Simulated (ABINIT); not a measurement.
# Excitons of TlBr (Pm-3m) on ever denser meshes, part 2 of 3

Aim: follow the lowest exciton of TlBr (Pm-3m) as the mesh is refined.

ABINIT 10.8.3; PBE and many-body steps on it, plane waves. Known limits of the many-body steps: not at the basis limit; no spin-orbit coupling; coarse k mesh; bindings not settled in the k mesh.

So far. Step 5 (Excitons): The lowest state lies at 3.145 eV, 0.370 eV under the direct gap. Step 6 (Triplet (no exchange term)): The lowest triplet lies at 3.123 eV; without spin-orbit coupling triplets are dark, so no spectrum is read.

### Step 7. Beyond Tamm-Dancoff

Level of this step: Bethe-Salpeter equation on PBE with a scissors shift, plane waves, norm-conserving pseudopotentials (ABINIT).

run.abi reads:

```
acell 3*1.0 Angstrom
rprim 
  3.980000000000 0.000000000000 0.000000000000
  0.000000000000 3.980000000000 0.000000000000
  0.000000000000 0.000000000000 3.980000000000
ntypat 2
znucl 81 35
natom 2
typat 1 2
xred 
  0.000000000000 0.000000000000 0.000000000000
  0.500000000000 0.500000000000 0.500000000000
pp_dirpath "pseudos"
pseudos "Tl.upf, Br.upf"
ecut 34
ngkpt 4 4 4
nshiftk 1
shiftk 0 0 0
kptopt 1
chksymbreak 0
istwfk *1
occopt 1
irdwfk 1
optdriver 99
bs_calctype 1
mbpt_sciss 1.653 eV
bs_loband 16
nband 22
bs_exchange_term 1
bs_coulomb_term 11
bs_coupling 1
bs_algorithm 1
bs_freq_mesh 0 8 0.05 eV
zcut 0.15 eV
ecuteps 4
ecutwfn 17
inclvkb 2
irdscr 1
indata_prefix "in"
outdata_prefix "out"
tmpdata_prefix "tmp"
```

Run with:

```console
$ OMP_NUM_THREADS=1 mpirun -n 8 abinit run.abi > log
```

Numbers of over 12 decimals in the logs are rounded to 6 here.

Output:

```text
.Version 10.8.3 of ABINIT. v10.8.2 released Aug 2026.

 Symmetries : space group Pm -3 m (#221); Bravais cP (primitive cubic)
[... echo of the input left out ...]
== DATASET  1 ==================================================================
-   mpi_nproc: 8, omp_nthreads: 1 (-1 if OMP is not activated)

--- !DatasetInfo
iteration_state: {dtset: 1, }
dimensions: {natom: 2, nkpt: 10, mband: 22, nsppol: 1, nspinor: 1, nspden: 1, mpw: 1452, }
cutoff_energies: {ecut:  17.0, pawecutdg:  -1.0, }
electrons: {nelect:   3.80000000E+01, charge:   0.00000000E+00, occopt:   1.00000000E+00, tsmear:   1.00000000E-02, }

 Exciton: Calculation of dielectric properties by solving the Bethe-Salpeter equation
 in frequency domain and reciprocal space on a transitions basis set.
 Based on a program developed by L. Reining, V. Olevano, F. Sottile,
 S. Albrecht, and G. Onida. Incorporated in ABINIT by M. Giantomassi.

.Using double precision arithmetic ; gwpc =  8

[... cell and pseudopotentials left out ...]
--------------------------------------------------------------------------------

 ==== K-mesh for the wavefunctions ====
 Number of points in the irreducible wedge :    10
[... list of points left out ...]
 Together with 48 symmetry operations and time-reversal symmetry
 yields    64 points in the full Brillouin Zone.

 ==== Q-mesh for the screening function ====
 Number of points in the irreducible wedge :    10
[... list of points left out ...]
 Together with 48 symmetry operations and time-reversal symmetry
 yields    64 points in the full Brillouin Zone.

 vcoul_init : cutoff-mode = AUXILIARY_FUNCTION
 q-points for optical limit:   1
     1)      0.000010    0.000020    0.000030
 setmesh: FFT mesh size selected  =    24x   24x   24
[...]
q = (  1.197022  0.000000  0.000000) [r.l.u.]
 q = (  0.000000  1.197022  0.000000) [r.l.u.]
 q = (  0.000000  0.000000  1.197022) [r.l.u.]
 q = (  1.197022  0.000000  0.000000) [r.l.u.]
 q = (  0.000000  1.197022  0.000000) [r.l.u.]
 q = (  0.000000  0.000000  1.197022) [r.l.u.]
 Number of electrons calculated from density =   37.6983; Expected =   38.0000
 average of density, n =  0.088609
 r_s =    1.3915
 omega_plasma =   28.7140 [eV]

. Writing resonant excitonic Hamiltonian on file out_BSR; file size=   0.00 [Gb].
. Writing coupling excitonic Hamiltonian on file out_BSC; file size=   0.00 [Gb].
. Direct diagonalization of the full excitonic Hamiltonian, Matrix size= 1536
. Using LAPACK sequential version to solve FHv = ev with H positive definite.
 First excitonic eigenvalue:    3.14 [eV].
 Last  excitonic eigenvalue:   13.19 [eV].

 GW  direct gap       3.52  0.00 [eV]
 EXC direct gap       3.14  0.00 [eV]
 EXC binding energy   0.37  0.00 [eV]

 Excitonic eigenvalues up to the GW energy gap [eV]
769 (  3.14  0.00)
770 (  3.14  0.00)
771 (  3.14  0.00)

 Macroscopic dielectric function:
 omega [eV] <KS_RPA_nlf>  <GW_RPA_nlf>  <BSE>
   0.0000   6.5861   0.0000   4.9334   0.0000   5.3280  -0.0000
   0.0500   6.5874   0.0075   4.9337   0.0019   5.3284   0.0028
   0.1000   6.5911   0.0151   4.9347   0.0038   5.3298   0.0056
[...]
0.4000   6.6671   0.0636   4.9538   0.0155   5.3579   0.0228
   0.4500   6.6893   0.0726   4.9593   0.0175   5.3660   0.0258

 Writing KS-RPA macroscopic dielectric function without local fields to file: out_RPA_NLF_MDF
 Writing GW-RPA macroscopic dielectric function without local fields to file: out_GW_NLF_MDF
 Writing EXC Macroscopic dielectric function to file: out_EXC_MDF

== END DATASET(S) ==============================================================
================================================================================

 -outvars: echo values of variables after computation  --------
           etotal      0.0000000000E+00
            nband          22
             nkpt          10
          spgroup         221
 [... the other variables as echoed above ...]

 Calculation completed.
```

Wall time 31 s (8 MPI ranks of AMD EPYC 7B13 (Zen 3), shared host); peak memory 0.81 GiB; 4.1 min of CPU time.

This step gave:

```
direct gap of the transition levels              : 3.515 eV
transitions in the window                        : 768
lowest state                                     : 3.14 eV
binding of the lowest state below the direct gap : 0.3750 eV
Coulomb term of one mesh cell                    : 0.3937 eV
```

The binding is 0.95 times the screened Coulomb term of one mesh cell (0.39 eV), so it is not shown settled.

The lowest state lies at 3.140 eV, 0.375 eV under the direct gap.

### Step 8. Dielectric constant by perturbation theory

ε∞ sets how strongly the crystal screens. Perturbation theory gives it with local fields and without a sum over empty bands.

This step: DFT, PBE, linear response to an electric field, plane waves, norm-conserving pseudopotentials.

run.abi reads:

```
acell 3*1.0 Angstrom
rprim 
  3.980000000000 0.000000000000 0.000000000000
  0.000000000000 3.980000000000 0.000000000000
  0.000000000000 0.000000000000 3.980000000000
ntypat 2
znucl 81 35
natom 2
typat 1 2
xred 
  0.000000000000 0.000000000000 0.000000000000
  0.500000000000 0.500000000000 0.500000000000
pp_dirpath "pseudos"
pseudos "Tl.upf, Br.upf"
ecut 34
ngkpt 6 6 6
nshiftk 1
shiftk 0.5 0.5 0.5
chksymbreak 0
ndtset 3
nband 19
occopt 1
istwfk *1
nstep 60
tolwfr1 1e-18
iscf2 -3
rfelfd2 2
kptopt2 2
getwfk2 1
tolwfr2 1e-18
rfelfd3 3
kptopt3 2
getwfk3 1
getddk3 2
tolvrs3 1e-08
rfdir 1 1 1
nqpt2 1
nqpt3 1
qpt 0 0 0
prtwf3 0
prtden 0
optforces1 0
optstress1 0
kptopt1 1
indata_prefix "in"
outdata_prefix "out"
tmpdata_prefix "tmp"
```

Output:

```text
.Version 10.8.3 of ABINIT. v10.8.2 released Aug 2026.

 DATASET    1 : space group Pm -3 m (#221); Bravais cP (primitive cubic)
[... echo of the input left out ...]
== DATASET  1 ==================================================================
-   mpi_nproc: 8, omp_nthreads: 1 (-1 if OMP is not activated)
-    --> not optimal distribution: autoparal keyword recommended in input file <--

--- !DatasetInfo
iteration_state: {dtset: 1, }
dimensions: {natom: 2, nkpt: 10, mband: 19, nsppol: 1, nspinor: 1, nspden: 1, mpw: 4038, }
cutoff_energies: {ecut:  34.0, pawecutdg:  -1.0, }
[...]
(from electric field response)
   if specified in the inputs, charge neutrality has been imposed
     j1       j2             matrix element
  dir pert dir pert     real part    imaginary part

[...]
2    2   3    4         0.0000000000         0.0000000000
   3    2   3    4        -2.1031405058         0.0000000000

== END DATASET(S) ==============================================================
================================================================================

 -outvars: echo values of variables after computation  --------
          spgroup         221
 [... the other variables as echoed above ...]

 Calculation completed.
```

The job ended after 2 min (8 MPI ranks; peak memory 1.1 GiB; 16 min of CPU time).

The field response gives a mean ε∞ of 6.00, which the model screening below takes as its input.

### Step 9. Model screening

This step: Bethe-Salpeter equation on PBE with a scissors shift, plane waves, norm-conserving pseudopotentials.

run.abi reads:

```
acell 3*1.0 Angstrom
rprim 
  3.980000000000 0.000000000000 0.000000000000
  0.000000000000 3.980000000000 0.000000000000
  0.000000000000 0.000000000000 3.980000000000
ntypat 2
znucl 81 35
natom 2
typat 1 2
xred 
  0.000000000000 0.000000000000 0.000000000000
  0.500000000000 0.500000000000 0.500000000000
pp_dirpath "pseudos"
pseudos "Tl.upf, Br.upf"
ecut 34
ngkpt 4 4 4
nshiftk 1
shiftk 0 0 0
kptopt 1
chksymbreak 0
istwfk *1
occopt 1
irdwfk 1
optdriver 99
bs_calctype 1
mbpt_sciss 1.653 eV
bs_loband 16
nband 22
bs_exchange_term 1
bs_coulomb_term 21
bs_coupling 0
bs_algorithm 2
bs_freq_mesh 0 10 0.1 eV
zcut 0.15 eV
ecuteps 4
ecutwfn 17
inclvkb 2
mdf_epsinf 6
irdden 1
bs_haydock_niter 300
bs_haydock_tol -0.02 0
indata_prefix "in"
outdata_prefix "out"
tmpdata_prefix "tmp"
```

Output:

```text
.Version 10.8.3 of ABINIT. v10.8.2 released Aug 2026.

 Symmetries : space group Pm -3 m (#221); Bravais cP (primitive cubic)
[... echo of the input left out ...]
== DATASET  1 ==================================================================
-   mpi_nproc: 8, omp_nthreads: 1 (-1 if OMP is not activated)

--- !DatasetInfo
iteration_state: {dtset: 1, }
dimensions: {natom: 2, nkpt: 10, mband: 22, nsppol: 1, nspinor: 1, nspden: 1, mpw: 1452, }
cutoff_energies: {ecut:  17.0, pawecutdg:  -1.0, }
[...]
0.1000   6.5911   0.0151   4.9347   0.0038   5.3612   0.0055
   0.2000   6.6059   0.0304   4.9385   0.0077   5.3666   0.0109
[...]
0.8000   6.9405   0.1546   5.0170   0.0324   5.4795   0.0471
   0.9000   7.0509   0.1883   5.0400   0.0371   5.5130   0.0542

== END DATASET(S) ==============================================================
================================================================================

 -outvars: echo values of variables after computation  --------
           etotal      0.0000000000E+00
            nband          22
             nkpt          10
          spgroup         221
 [... the other variables as echoed above ...]

 Calculation completed.
```

Elapsed: 11 s, on 8 MPI ranks; peak memory 0.75 GiB; 83 s of CPU time.

This step gave:

| Property | Result |
| --- | --- |
| direct gap of the transition levels | 3.515 eV |
| transitions in the window | 768 |
| Coulomb term of one mesh cell | 0.4284 eV |

### Step 10. Empty states on the mesh, 6×6×6 mesh, 33 bands

This step: DFT, PBE, plane waves, norm-conserving pseudopotentials.

run.abi reads:

```
acell 3*1.0 Angstrom
rprim 
  3.980000000000 0.000000000000 0.000000000000
  0.000000000000 3.980000000000 0.000000000000
  0.000000000000 0.000000000000 3.980000000000
ntypat 2
znucl 81 35
natom 2
typat 1 2
xred 
  0.000000000000 0.000000000000 0.000000000000
  0.500000000000 0.500000000000 0.500000000000
pp_dirpath "pseudos"
pseudos "Tl.upf, Br.upf"
ecut 34
ngkpt 6 6 6
nshiftk 1
shiftk 0.11 0.21 0.31
kptopt 3
chksymbreak 0
iscf -2
irdden 1
istwfk *1
nband 33
nbdbuf 4
tolwfr 1e-09
nstep 60
prtvol 0
indata_prefix "in"
outdata_prefix "out"
tmpdata_prefix "tmp"
```

Output:

```text
.Version 10.8.3 of ABINIT. v10.8.2 released Aug 2026.

 Symmetries : space group Pm -3 m (#221); Bravais cP (primitive cubic)
[... echo of the input left out ...]
== DATASET  1 ==================================================================
-   mpi_nproc: 8, omp_nthreads: 1 (-1 if OMP is not activated)

--- !DatasetInfo
iteration_state: {dtset: 1, }
dimensions: {natom: 2, nkpt: 216, mband: 33, nsppol: 1, nspinor: 1, nspden: 1, mpw: 4045, }
cutoff_energies: {ecut:  34.0, pawecutdg:  -1.0, }
[...]
0.09159    0.09295    0.09592    0.38441    0.39052    0.39950    0.41218    0.42103
   0.56046    0.62812    0.63008    0.64078    0.68427    0.69653    0.70717    0.74053
   0.75283
 prteigrs : prtvol=0 or 1, do not print more k-points.

== END DATASET(S) ==============================================================
================================================================================

 -outvars: echo values of variables after computation  --------
            nband          33
             nkpt         216
          spgroup         221
 [... the other variables as echoed above ...]

 Calculation completed.
```

It took 53 s on 8 MPI ranks; peak memory 0.98 GiB; 7.1 min of CPU time.

Numbers from this step:

| Item | Value |
| --- | --- |
| gap | 2.116 eV |
| k of the valence top | -0.4817, 0.035, 0.0517 |
| k of the conduction bottom | -0.4817, 0.035, 0.0517 |
| least direct gap | 2.116 eV |
| k points computed | 216 |
| lowest point of the top converged band, above the valence top | 13.99 eV |

On this mesh the gap is 2.116 eV.

### Step 11. Denser, shifted k mesh (6×6×6)

This step: Bethe-Salpeter equation on PBE with a scissors shift, plane waves, norm-conserving pseudopotentials.

Edit run.abi of step 10 so:

```diff
@@ -20,10 +20,23 @@
 chksymbreak 0
-iscf -2
+istwfk *1
+occopt 1
+irdwfk 1
+optdriver 99
+bs_calctype 1
+mbpt_sciss 1.653 eV
+bs_loband 16
+nband 22
+bs_exchange_term 1
+bs_coulomb_term 21
+bs_coupling 0
+bs_algorithm 2
+bs_freq_mesh 0 10 0.1 eV
+zcut 0.15 eV
+ecuteps 3
+ecutwfn 17
+inclvkb 2
+mdf_epsinf 6
 irdden 1
-istwfk *1
-nband 33
-nbdbuf 4
-tolwfr 1e-09
-nstep 60
-prtvol 0
+bs_haydock_niter 300
+bs_haydock_tol -0.02 0
 indata_prefix "in"
```

Output:

```text
.Version 10.8.3 of ABINIT. v10.8.2 released Aug 2026.

 Symmetries : space group Pm -3 m (#221); Bravais cP (primitive cubic)
[... echo of the input left out ...]
== DATASET  1 ==================================================================
-   mpi_nproc: 8, omp_nthreads: 1 (-1 if OMP is not activated)

--- !DatasetInfo
iteration_state: {dtset: 1, }
dimensions: {natom: 2, nkpt: 216, mband: 22, nsppol: 1, nspinor: 1, nspden: 1, mpw: 1437, }
cutoff_energies: {ecut:  17.0, pawecutdg:  -1.0, }
[...]
0.1000   5.6264   0.0076   4.4055   0.0026   4.8157   0.0038
   0.2000   5.6339   0.0152   4.4082   0.0053   4.8195   0.0076
[...]
0.8000   5.7925   0.0675   4.4618   0.0219   4.8966   0.0317
   0.9000   5.8406   0.0785   4.4774   0.0250   4.9191   0.0362

== END DATASET(S) ==============================================================
================================================================================

 -outvars: echo values of variables after computation  --------
           etotal      0.0000000000E+00
            nband          22
             nkpt         216
          spgroup         221
 [... the other variables as echoed above ...]

 Calculation completed.
```

Wall time 41 s (8 MPI ranks); peak memory 3.1 GiB; 5.4 min of CPU time.

This step gave:

```
direct gap of the transition levels : 3.768 eV
transitions in the window           : 2592
Coulomb term of one mesh cell       : 0.2856 eV
```

[end of part 2 of 3]

[Paths, hosts, dates, memory and timing lines, banners, echoed tables and standing remarks are left out of the program output.]

[Logs are printed without paths, hosts, clocks, repeated set-up lines and the standing remarks that a program may print on its own settings, such as how far it seeks lower states.]

[Runs of the session that timed out or met a known fault of the program may be left out.]

[Hosts, paths, dates, database ids (printed as entryN), source tags and the programs' standing remarks are cut or masked in the printed files.]

[G0W0 gaps are taken among the corrected bands and points alone; a level outside them can change the order at an edge.]

[Where the unnamed code stands beside ABINIT at settings called matched, ABINIT's density can come from a denser mesh and the files from another edition; pairs whose starting gaps differed by over 0.03 eV were left out, so agreement reads better than it is.]
